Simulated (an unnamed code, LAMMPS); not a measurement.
# Structural relaxation of 47In2O3-53ZnO (mol %) with crystalline order left by the classical run (65 atoms)

How does 47In2O3-53ZnO (mol %) with crystalline order left by the classical run (65 atoms) relax, and what do bonds, charges and levels look like afterwards?

Method: Kohn-Sham DFT, PBE, PAW (set soft_2), plane waves, in the unnamed code.

## (1) The structure

The cell holds 65 atoms: 18 In, 10 Zn and 37 O. Cell: a = 9.530 Å, b = 9.530 Å, c = 9.530 Å, α = 90.0°, β = 90.0°, γ = 90.0°. 65 atoms (18 Sc, 10 Zn, 37 O) placed at random at 4.13 g/cm³, melted at 5000 K for 10 ps at fixed volume with the Morse and Coulomb pair potential with partial charges (Pedone, Malavasi, Menziani, Cormack and Segre, J. Phys. Chem. B 110, 11780 (2006)). Quenched from 5000 K to 300 K at 30 K/ps and fixed volume, held 10 ps at zero pressure, then minimised at fixed cell. Then Sc was replaced by In and the cell scaled by 1.027 (the potential has no terms for the new elements, so the cell is a start for a DFT relaxation).

Limits known from the start: The quench rate of 30 K/ps is orders of magnitude faster than experiment, which tends to freeze in extra defects. The starting topology of bonds comes from the classical model.

## (2) The classical run that made the cell

A classical potential supplies the starting structure, since it reaches far longer times than DFT.

This step: classical MD, Morse and Coulomb pair potential with partial charges (Pedone, Malavasi, Menziani, Cormack and Segre, J. Phys. Chem. B 110, 11780 (2006)) (LAMMPS 22 Jul 2025 - Update 4).

Contents of in.lmp:

```
# melt-quench of Sc18Zn10O37
units metal
atom_style charge
boundary p p p
region box block 0 9.3798 0 9.3798 0 9.3798
create_box 3 box
mass 1 44.9559   # Sc
mass 2 65.3800   # Zn
mass 3 15.9990   # O
create_atoms 1 random 18 57950 NULL overlap 1.5 maxtry 2000
create_atoms 2 random 10 57957 NULL overlap 1.5 maxtry 2000
create_atoms 3 random 37 57964 NULL overlap 1.5 maxtry 2000
pair_style hybrid/overlay pedone 5.5 coul/long 8.0
pair_coeff * * coul/long
pair_coeff 1 3 pedone 0.000333 3.144445 3.200000 2.6   # Sc-O
pair_coeff 2 3 pedone 0.001221 3.150679 2.851850 1   # Zn-O
pair_coeff 3 3 pedone 0.042395 1.379316 3.618701 22   # O-O
set type 1 charge 1.8
set type 2 charge 1.2
set type 3 charge -1.2
kspace_style pppm 1.0e-4
neigh_modify delay 0 every 1 check yes
thermo_style custom step time temp pe press density
thermo_modify norm yes
timestep 0.002
thermo 100
min_style cg
minimize 1e-4 1e-4 200 2000
reset_timestep 0
velocity all create 5000 57951 mom yes dist gaussian
fix lim all nve/limit 0.05
fix lan all langevin 5000 5000 0.2 57952 zero yes
thermo 500
run 1000 post no
# [... 10 lines left out ...]
thermo 1666
fix md all npt temp 300 300 0.2 iso 0 0 2
run 5000 post no
unfix md
thermo 100
min_style cg
minimize 0 1e-3 2000 20000
write_dump all custom glass.dump id type xs ys zs modify sort id
```

Launch:

```
> lmp -in in.lmp -log none -nocite
```

The log of the run:

```text
LAMMPS (22 Jul 2025 - Update 4)
Created orthogonal box = (0 0 0) to (9.3798 9.3798 9.3798)
Created 18 atoms
Created 10 atoms
Created 37 atoms
PPPM initialization ...
  G vector (1/distance) = 0.37947438
  grid = 10 10 10
  estimated relative force accuracy = 5.4087089e-05
   Step          Time           Temp          PotEng         Press         Density
         0   0              0             -0.044496654    1081305.7      4.1349822
        77   0.154          0             -10.212038      7750.7412      4.1349822
Minimization stats:
  Stopping criterion = energy tolerance
[... 37 lines left out ...]
     88298   176.596        321.98089     -10.333121     -13892.039      4.2451895
     89333   178.666        274.49265     -10.318707      6569.3715      4.2707629
   Step          Time           Temp          PotEng         Press         Density
     89333   178.666        274.49265     -10.318698      6576.3031      4.2707629
     89347   178.694        274.49265     -10.363354     -5859.6024      4.2707629
Minimization stats:
  Stopping criterion = linesearch alpha is zero
  Energy initial, next-to-last, final =
     -10.3186984986698  -10.3633537960281  -10.3633537960281
  Force two-norm initial, final = 9.4139745 0.20000148
  Iterations, force evaluations = 14 61
```

## (3) Single point at the start

A single point comes first, to see the forces before anything moves.

Contents of input.yaml:

```yaml
crystal:
  lattice:
    - [9.52987, 0.0, 0.0]
    - [0.0, 9.52987, 0.0]
    - [0.0, 0.0, 9.52987]
  atoms:
    - { symbol: In, position: [0.25902, 0.79016, 0.70138] }
    - { symbol: In, position: [0.43525, 0.07116, 0.73984] }
    - { symbol: In, position: [0.02071, 0.88105, 0.41647] }
    - { symbol: In, position: [0.69807, 0.90584, 0.59994] }
    - { symbol: In, position: [0.89906, 0.76146, 0.06967] }
    - { symbol: In, position: [0.46603, 0.44331, 0.29485] }
    - { symbol: In, position: [0.73354, 0.09162, 0.89858] }
    - { symbol: In, position: [0.55911, 0.02964, 0.17171] }
    - { symbol: In, position: [0.78563, 0.4774, 0.47441] }
    - { symbol: In, position: [0.09424, 0.49933, 0.63604] }
    - { symbol: In, position: [0.66901, 0.72936, 0.31152] }
    - { symbol: In, position: [0.34338, 0.50274, 0.87689] }
    - { symbol: In, position: [0.64699, 0.52673, 0.02486] }
    - { symbol: In, position: [0.2249, 0.18333, 0.42175] }
    - { symbol: In, position: [0.89945, 0.19852, 0.61354] }
    - { symbol: In, position: [0.22772, 0.82914, 0.07586] }
    - { symbol: In, position: [0.08582, 0.47371, 0.24099] }
    - { symbol: In, position: [0.92399, 0.37714, 0.91287] }
    - { symbol: Zn, position: [0.98463, 0.10083, 0.13081] }
    - { symbol: Zn, position: [0.50357, 0.60619, 0.59486] }
    - { symbol: Zn, position: [0.18707, 0.22022, 0.78639] }
    - { symbol: Zn, position: [0.83365, 0.66302, 0.75106] }
    - { symbol: Zn, position: [0.5909, 0.3587, 0.74794] }
    - { symbol: Zn, position: [0.00497, 0.93973, 0.7925] }
    - { symbol: Zn, position: [0.40266, 0.86438, 0.40432] }
    - { symbol: Zn, position: [0.5433, 0.79655, 0.89565] }
    - { symbol: Zn, position: [0.76536, 0.2721, 0.21834] }
    - { symbol: Zn, position: [0.59107, 0.1981, 0.46878] }
    - { symbol: O, position: [0.91112, 0.97929, 0.5786] }
    - { symbol: O, position: [0.87526, 0.79468, 0.28406] }
    - { symbol: O, position: [0.96486, 0.3235, 0.12901] }
    - { symbol: O, position: [0.10101, 0.66166, 0.13586] }
    - { symbol: O, position: [0.2599, 0.37116, 0.31976] }
    - { symbol: O, position: [0.80481, 0.25816, 0.42694] }
    - { symbol: O, position: [0.13304, 0.41839, 0.85524] }
    - { symbol: O, position: [0.52848, 0.01544, 0.94126] }
    - { symbol: O, position: [0.70439, 0.32022, 0.93706] }
    - { symbol: O, position: [0.3964, 0.28376, 0.80204] }
    - { symbol: O, position: [0.61454, 0.93399, 0.38695] }
    - { symbol: O, position: [0.30267, 0.57225, 0.66014] }
    - { symbol: O, position: [0.7292, 0.68574, 0.54809] }
    - { symbol: O, position: [0.66438, 0.12873, 0.6815] }
    - { symbol: O, position: [0.77527, 0.87152, 0.81882] }
    - { symbol: O, position: [0.47296, 0.65551, 0.38064] }
    - { symbol: O, position: [0.86945, 0.42585, 0.68498] }
    - { symbol: O, position: [0.22065, 0.00589, 0.76986] }
    - { symbol: O, position: [0.85142, 0.58293, 0.95288] }
    - { symbol: O, position: [0.43799, 0.48813, 0.07829] }
    - { symbol: O, position: [0.04119, 0.71715, 0.72198] }
    - { symbol: O, position: [0.64966, 0.75042, 0.08699] }
    - { symbol: O, position: [0.40194, 0.11664, 0.52379] }
    - { symbol: O, position: [0.36742, 0.92926, 0.20507] }
    - { symbol: O, position: [0.70295, 0.5045, 0.25566] }
    - { symbol: O, position: [0.56883, 0.5679, 0.81412] }
    - { symbol: O, position: [0.21676, 0.83922, 0.49167] }
    - { symbol: O, position: [0.08154, 0.06423, 0.3111] }
    - { symbol: O, position: [0.48845, 0.85471, 0.67645] }
    - { symbol: O, position: [0.99873, 0.52533, 0.43504] }
    - { symbol: O, position: [0.77243, 0.07711, 0.11604] }
    - { symbol: O, position: [0.55136, 0.23444, 0.25986] }
    - { symbol: O, position: [0.03667, 0.92463, 0.01273] }
    - { symbol: O, position: [0.11044, 0.26692, 0.59087] }
    - { symbol: O, position: [0.57662, 0.40945, 0.53471] }
    - { symbol: O, position: [0.93934, 0.16166, 0.83247] }
    - { symbol: O, position: [0.32984, 0.73575, 0.90901] }
kpoints:
  mp_grid: { grid: [2, 2, 2] }
hamiltonian:
  xc: pbe
scf:
  occupations: { method: gaussian, width: 0.025 }
output:
  forces: true
```

Launch:

```
> dft run input.yaml --threads 4 --pin off --max-ram 8192MiB --backend cpu --events-out ev --progress --plain --runs-dir out
```

The log of the run:

```text
Engine: dft, aarch64-unknown-linux-gnu
Pseudopotentials: kind: paw
Pseudopotential: In, paw, valence charge 13, recommended cutoff 420 eV (normal), In.paw
Pseudopotential: Zn, paw, valence charge 12, recommended cutoff 420 eV (normal), Zn.paw
Pseudopotential: O, paw, valence charge 6, recommended cutoff 420 eV (normal), O.paw
[... 5 lines on functional and potentials left out ...]
Crystal: 65 atoms, lattice volume = 865.488 Å³
Basis set: ecut = 420 eV, 16879 PW (Γ), exchange–correlation on 128×128×128 points (8 copies of the dense FFT grid, shifted against one another)
Bands: 353, of which v1, the nominal top of the filled ones, is band 288 counted from 1 (287 counted from 0)
Symmetry: 1 space group operations
Space group: P1 (ITA 1), of the structure as read, at distance tolerance 9.5e-5 Å
k-points: 8
[... 7 lines on functional and potentials left out ...]
Initial density: superposition of atomic densities (neutral atoms: chi_scale 0, normalization atom), corrected by the library's trained network
Initial wavefunctions: pseudopotential atomic-orbital guess
Functional: x = pbe(κ = 0.804, μ = 0.219515), c = pbe(β = 0.066725)
SCF iter   1: F=—  HF=-154942.707411 eV  |F-HF|=—  |Δ(HF+E_count)|=         —  Δρ=2.17e-3  dr2=5.53e-2  ethr=1.77e-3  ⟨swp⟩=6.0  Hψ=11673  notcnv=0  defer=48
preconditioner: auto → Resta (q_TF=auto, 2.549 Å⁻¹)  ε∞=5.2  [insulator: Δε(μ)=0.615 eV  Ē_g=14.772 eV  σ=0.025 eV  W_gap=1.00  n_scr=250 (ndim 8)  ℏωp=30.3 eV  f_vac=0.075  D(μ)=0.00/eV (n_scr^D=0)  ε∞_Penn≈5.2]
SCF iter   2: F=—  HF=-154942.708360 eV  |F-HF|=—  |Δ(HF+E_count)|=   9.50e-4  Δρ=1.18e-3  dr2=9.87e-3  ethr=9.61e-6  ⟨swp⟩=2.0  Hψ=5597  notcnv=0  defer=475
SCF iter   3: F=—  HF=-154942.708496 eV  |F-HF|=—  |Δ(HF+E_count)|=   1.36e-4  Δρ=4.97e-4  dr2=3.79e-3  ethr=1.71e-6  ⟨swp⟩=2.0  Hψ=4652  notcnv=0  defer=315
automatic band count: iteration 3 solves 333 bands in place of 353: the levels show a gap, and the empty bands left out lie too high to hold charge; the band table lists the bands solved (type scf.n_extra_bands for more)
SCF iter   4: F=—  HF=-154942.708548 eV  |F-HF|=—  |Δ(HF+E_count)|=   5.20e-5  Δρ=1.61e-4  dr2=2.41e-4  ethr=6.57e-7  ⟨swp⟩=2.0  Hψ=3631  notcnv=0  defer=315
SCF iter   5: F=—  HF=-154942.708572 eV  |F-HF|=—  |Δ(HF+E_count)|=   2.38e-5  Δρ=9.21e-5  dr2=7.25e-5  ethr=4.18e-8  ⟨swp⟩=2.0  Hψ=4543  notcnv=0  defer=315
SCF iter   6: F=—  HF=-154942.709805 eV  |F-HF|=—  |Δ(HF+E_count)|=   1.23e-3  Δρ=3.39e-5  dr2=1.04e-5  ethr=1.26e-8  ⟨swp⟩=2.0  Hψ=4653  notcnv=0  defer=315
SCF iter   7: F=—  HF=-154942.709809 eV  |F-HF|=—  |Δ(HF+E_count)|=   3.98e-6  Δρ=1.54e-5  dr2=2.43e-6  ethr=1.81e-9  ⟨swp⟩=2.0  Hψ=4584  notcnv=0  defer=315
SCF iter   8: F=—  HF=-154942.709810 eV  |F-HF|=—  |Δ(HF+E_count)|=   1.28e-6  Δρ=7.04e-6  dr2=5.36e-7  ethr=4.21e-10  ⟨swp⟩=2.0  Hψ=4619  notcnv=0  defer=315
SCF iter   9: F=—  HF=-154942.709811 eV  |F-HF|=—  |Δ(HF+E_count)|=   3.81e-7  Δρ=4.56e-6  dr2=1.84e-7  ethr=9.31e-11  ⟨swp⟩=2.0  Hψ=4618  notcnv=0  defer=315
SCF iter  10: F=-154942.709811 eV  HF=-154942.709811 eV  |F-HF|=2.12e-8  |Δ(HF+E_count)|=   3.11e-8  Δρ=1.62e-6  dr2=3.10e-8  ethr=1.74e-11  ⟨swp⟩=4.0  Hψ=8472  notcnv=0
SCF 1 converged in 10 iterations: F = -154942.709811 eV  dr2 = 3.10e-8
  greatest PAW one-centre occupation: 0.992 electrons in one spin orbital (limit 2), on the Zn atom at site 27 (counted from 0), in its partial waves of l = 2
SCF converged after 10 iterations
Free energy (F): -154942.709811 eV
Harris-Foulkes:  -154942.709811 eV  (|F-HF|=2.12e-8)
Internal energy: -154942.709811 eV  (E = F + TS)
E sigma→0 (E₀):  -154942.709811 eV
Fermi energy:    7.979996 eV
--- Per-component energies (eV) ---
  E_band       = -63.824670
  E_kinetic    = 12179.914855
  E_local      = -53304.341631  (includes V_loc(G=0)·N_el)
  E_nonlocal   = 14666.641444
  E_hartree    = 21565.615472
  E_xc         = -7929.739781
  E_vxc        = -5736.961519  (∫ρ·V_xc dr)
  E_paw        = -99074.484658  (= ΣΔE_a)
  E_vpaw       = -11000.409701  (= ΣTr[D̂ρ^β])
  E_aug_tail   = 0.085856  (compensation charges beyond the density's cutoff)
  E_ewald      = -43046.401368
  E_smearing   = -0.000000  (= −TS)
  E_closure    = 0.000000  (closes the sum)
  Σ components = -154942.709811   (vs F -154942.709811, Δ=0.00e0)
--- Forces (eV/Å), atoms counted from 1 ---
  atom   1  In    -0.46765017     0.13550540    -0.21051922
  atom   2  In    -0.06401417     0.16246037     0.06240702
  atom   3  In     0.15632786    -0.46842223     0.03574860
  atom   4  In     0.07177981     0.02628066     0.09967504
  atom   5  In    -0.43276315    -0.12816426     0.08306798
  atom   6  In     0.00334400     0.26016818    -0.15392880
  atom   7  In    -0.11097364    -0.10003576     0.00150274
  atom   8  In    -0.46040316    -0.17744125    -0.19730002
  atom   9  In     0.23247048    -0.08443154    -0.04151181
  atom  10  In    -0.23961493     0.17470411    -0.49412375
  atom  11  In    -0.00429791    -0.09333036    -0.17060263
  atom  12  In     0.07849236    -0.17419569     0.59774405
  atom  13  In    -0.32342862    -0.13463898     0.29640579
  atom  14  In     0.20767690    -0.33915261     0.13575114
[...]
atom  64  O      0.62257063    -0.58398347     0.15679791
  atom  65  O      0.42457070     0.04650091     0.12456035
  max |Σ_I F_I| component: 5.74e-5 eV/Å
```

Elapsed: 55 s, on 4 threads of Arm Neoverse V2, shared host; peak memory 6.2 GiB; 3.7 min of CPU time.

Reading the cycles: dr2 is the Hartree energy of the density residual (eV), the measure of convergence; HF is the Harris–Foulkes estimate of the energy, which meets the free energy F at convergence.

Numbers from this run:

- free energy: -154942.7098 eV
- free energy per atom: -2383.7340 eV/atom
- SCF cycles: 10
- r.m.s. force component: 0.2976 eV/Å
- longest force: 1.056 eV/Å
- Fermi energy: 7.98 eV

The r.m.s. force component of 0.30 eV/Å sets the starting point.

Neighbours are counted within 2.73 Å (O-In), 2.50 Å (O-Zn).

Length of the force by element and coordination:

```
element  coordination  atoms  mean length of the force (eV/Å)  spread   least   most
     In           all     18                            0.390   0.180  0.0974  0.703
     In             4      4                            0.505   0.119   0.402  0.703
     In             5      2                            0.495  0.0362   0.459  0.531
     In             6     12                            0.334   0.185  0.0974  0.627
      O           all     37                            0.546   0.209   0.123   1.06
      O             3      9                            0.415   0.246   0.123  0.785
      O             4     19                            0.593   0.188   0.271   1.06
      O             5      8                            0.583   0.157   0.390  0.868
      O             6      1                            0.540       0   0.540  0.540
     Zn           all     10                            0.329   0.141   0.118  0.586
     Zn             4      2                            0.583  0.0022   0.581  0.586
     Zn             5      5                            0.229   0.059   0.118  0.294
     Zn             6      3                            0.326  0.0286   0.295  0.364
```

## (4) Relaxation

The atoms are relaxed in the fixed cell, aiming at the force tolerance of the input.

input.yaml, as its differences from that of step 3:

```diff
@@ -15 +15,4 @@
   forces: true
+relax:
+  f_tol: 0.03
+  max_steps: 41
```

The log of the run:

```text
[...]
Crystal: 65 atoms, lattice volume = 865.488 Å³
Basis set: ecut = 420 eV, 16879 PW (Γ), exchange–correlation on 128×128×128 points (8 copies of the dense FFT grid, shifted against one another)
Bands: 353, of which v1, the nominal top of the filled ones, is band 288 counted from 1 (287 counted from 0)
Symmetry: 1 space group operations
[...]
k-points: 8
[...]
SCF iter   1: F=—  HF=-154942.707411 eV  |F-HF|=—  |Δ(HF+E_count)|=         —  Δρ=2.17e-3  dr2=5.53e-2  ethr=1.77e-3  ⟨swp⟩=6.0  Hψ=11673  notcnv=0  defer=48
[...]
SCF iter   6: F=-154942.709806 eV  HF=-154942.709805 eV  |F-HF|=1.09e-6  |Δ(HF+E_count)|=   1.58e-5  Δρ=3.32e-5  dr2=1.01e-5  ethr=3.91e-9  ⟨swp⟩=4.0  Hψ=8693  notcnv=0
SCF 1 converged in 6 iterations: F = -154942.709806 eV  dr2 = 1.01e-5
[...]
relax step   1: F+E_penalty+E_count = -154942.70980631 eV  Δ(F+E_penalty+E_count) = +0.000e0 eV  max|allowed force component| = 7.717e-1 eV/Å  Δτ_max = 0.0000 Å  (6 SCF iters, dr2 threshold 2.25e-5 eV, accepted)
[...]
relax step   2: F+E_penalty+E_count = -154943.33448158 eV  Δ(F+E_penalty+E_count) = -6.247e-1 eV  max|allowed force component| = 4.879e-1 eV/Å  Δτ_max = 0.1021 Å  (7 SCF iters, dr2 threshold 3.72e-5 eV, accepted)
[...]
relax step   3: F+E_penalty+E_count = -154943.44967268 eV  Δ(F+E_penalty+E_count) = -1.152e-1 eV  max|allowed force component| = 1.674e-1 eV/Å  Δτ_max = 0.0438 Å  (7 SCF iters, dr2 threshold 1.49e-5 eV, accepted)
relax step   4: F+E_penalty+E_count = -154943.50922070 eV  Δ(F+E_penalty+E_count) = -5.955e-2 eV  max|allowed force component| = 2.094e-1 eV/Å  Δτ_max = 0.2000 Å  (9 SCF iters, dr2 threshold 3.30e-6 eV, accepted)
relax step   5: F+E_penalty+E_count = -154943.54946704 eV  Δ(F+E_penalty+E_count) = -4.025e-2 eV  max|allowed force component| = 3.688e-2 eV/Å  Δτ_max = 0.0859 Å  (7 SCF iters, dr2 threshold 5.17e-6 eV, accepted)
[...]
relax step   6: F+E_penalty+E_count = -154943.55105336 eV  Δ(F+E_penalty+E_count) = -1.586e-3 eV  max|allowed force component| = 7.910e-3 eV/Å  Δτ_max = 0.0117 Å  (7 SCF iters, accepted)
SCF converged after 7 iterations
Free energy (F): -154943.551053 eV
[...]
Internal energy: -154943.551053 eV  (E = F + TS)
E sigma→0 (E₀):  -154943.551053 eV
Fermi energy:    8.000693 eV
[...]
--- Forces (eV/Å), atoms counted from 1 ---
  atom   1  In     0.00071573    -0.00191049    -0.00070285
  atom   2  In     0.00118499    -0.00076871    -0.00085302
  atom   3  In    -0.00329975    -0.00621213    -0.00163146
  atom   4  In    -0.00046504    -0.00012042     0.00205739
  atom   5  In    -0.00343750    -0.00219380     0.00110477
  atom   6  In    -0.00244880    -0.00020429     0.00081002
  atom   7  In    -0.00037365     0.00042704     0.00064414
  atom   8  In    -0.00264713    -0.00330246    -0.00227704
  atom   9  In     0.00021189     0.00225250     0.00027110
  atom  10  In     0.00058363     0.00124155    -0.00026462
  atom  11  In    -0.00033585     0.00076108    -0.00104690
  atom  12  In     0.00276212     0.00370828    -0.00285628
  atom  13  In     0.00163940     0.00099675     0.00031097
  atom  14  In     0.00089393    -0.00427985    -0.00096020
[...]
atom  64  O     -0.00053166     0.00064148     0.00164909
  atom  65  O     -0.00137632     0.00032362     0.00124644
  max |Σ_I F_I| component: 1.03e-4 eV/Å
--- Relaxed structure (6 steps of the walk, 6 accepted, 0 SCFs on fresh bases) ---
  F+E_penalty+E_count = -154943.55105336 eV   max|allowed force component| = 7.910e-3 eV/Å
  atoms:
    - { symbol: In, position: [0.255499, 0.791690, 0.705442] }
    - { symbol: In, position: [0.434022, 0.072133, 0.740188] }
    - { symbol: In, position: [0.022505, 0.855270, 0.421756] }
    - { symbol: In, position: [0.698918, 0.905035, 0.601230] }
[...]
- { symbol: O, position: [0.331899, 0.739837, 0.914872] }
```

Run time: 4.7 min. Hardware: 4 threads; peak memory 5.9 GiB.

The steps of the relaxation:

```
step  energy less that of the first step (eV)  largest force component (eV/Å)
   1                                   0.0000                          0.7717
   2                                  -0.6247                          0.4879
   3                                  -0.7399                          0.1674
   4                                  -0.7994                          0.2094
   5                                  -0.8397                          0.0369
   6                                  -0.8412                          0.0079
```

The atoms that moved most (Å):

```
atom      dx      dy      dz  length
 In3   0.017  -0.246   0.050   0.251
 O58   0.009   0.192  -0.060   0.201
 O43   0.159  -0.006   0.117   0.198
 O51   0.030  -0.138  -0.105   0.177
 O52  -0.082   0.140   0.069   0.176
Zn25  -0.036   0.153   0.057   0.168
Zn19  -0.013  -0.049   0.159   0.167
 O41  -0.035  -0.032   0.156   0.164
```

The relaxation changed the energy by -12.9 meV/atom, and atoms moved by 0.099 Å r.m.s., 0.25 Å at most.

(Part 1 of 2 ends here.)

[Long decimals in the printed logs are rounded to 6 places.]

[Logs are printed without paths, hosts, clocks, repeated set-up lines and the standing remarks that a program may print on its own settings, such as how far it seeks lower states.]

[Hosts, paths, dates, database ids (printed as entryN), source tags and the programs' standing remarks are cut or masked in the printed files.]

[A walk said to have stopped at its limit may instead have ended on an SCF cycle that didn't converge.]
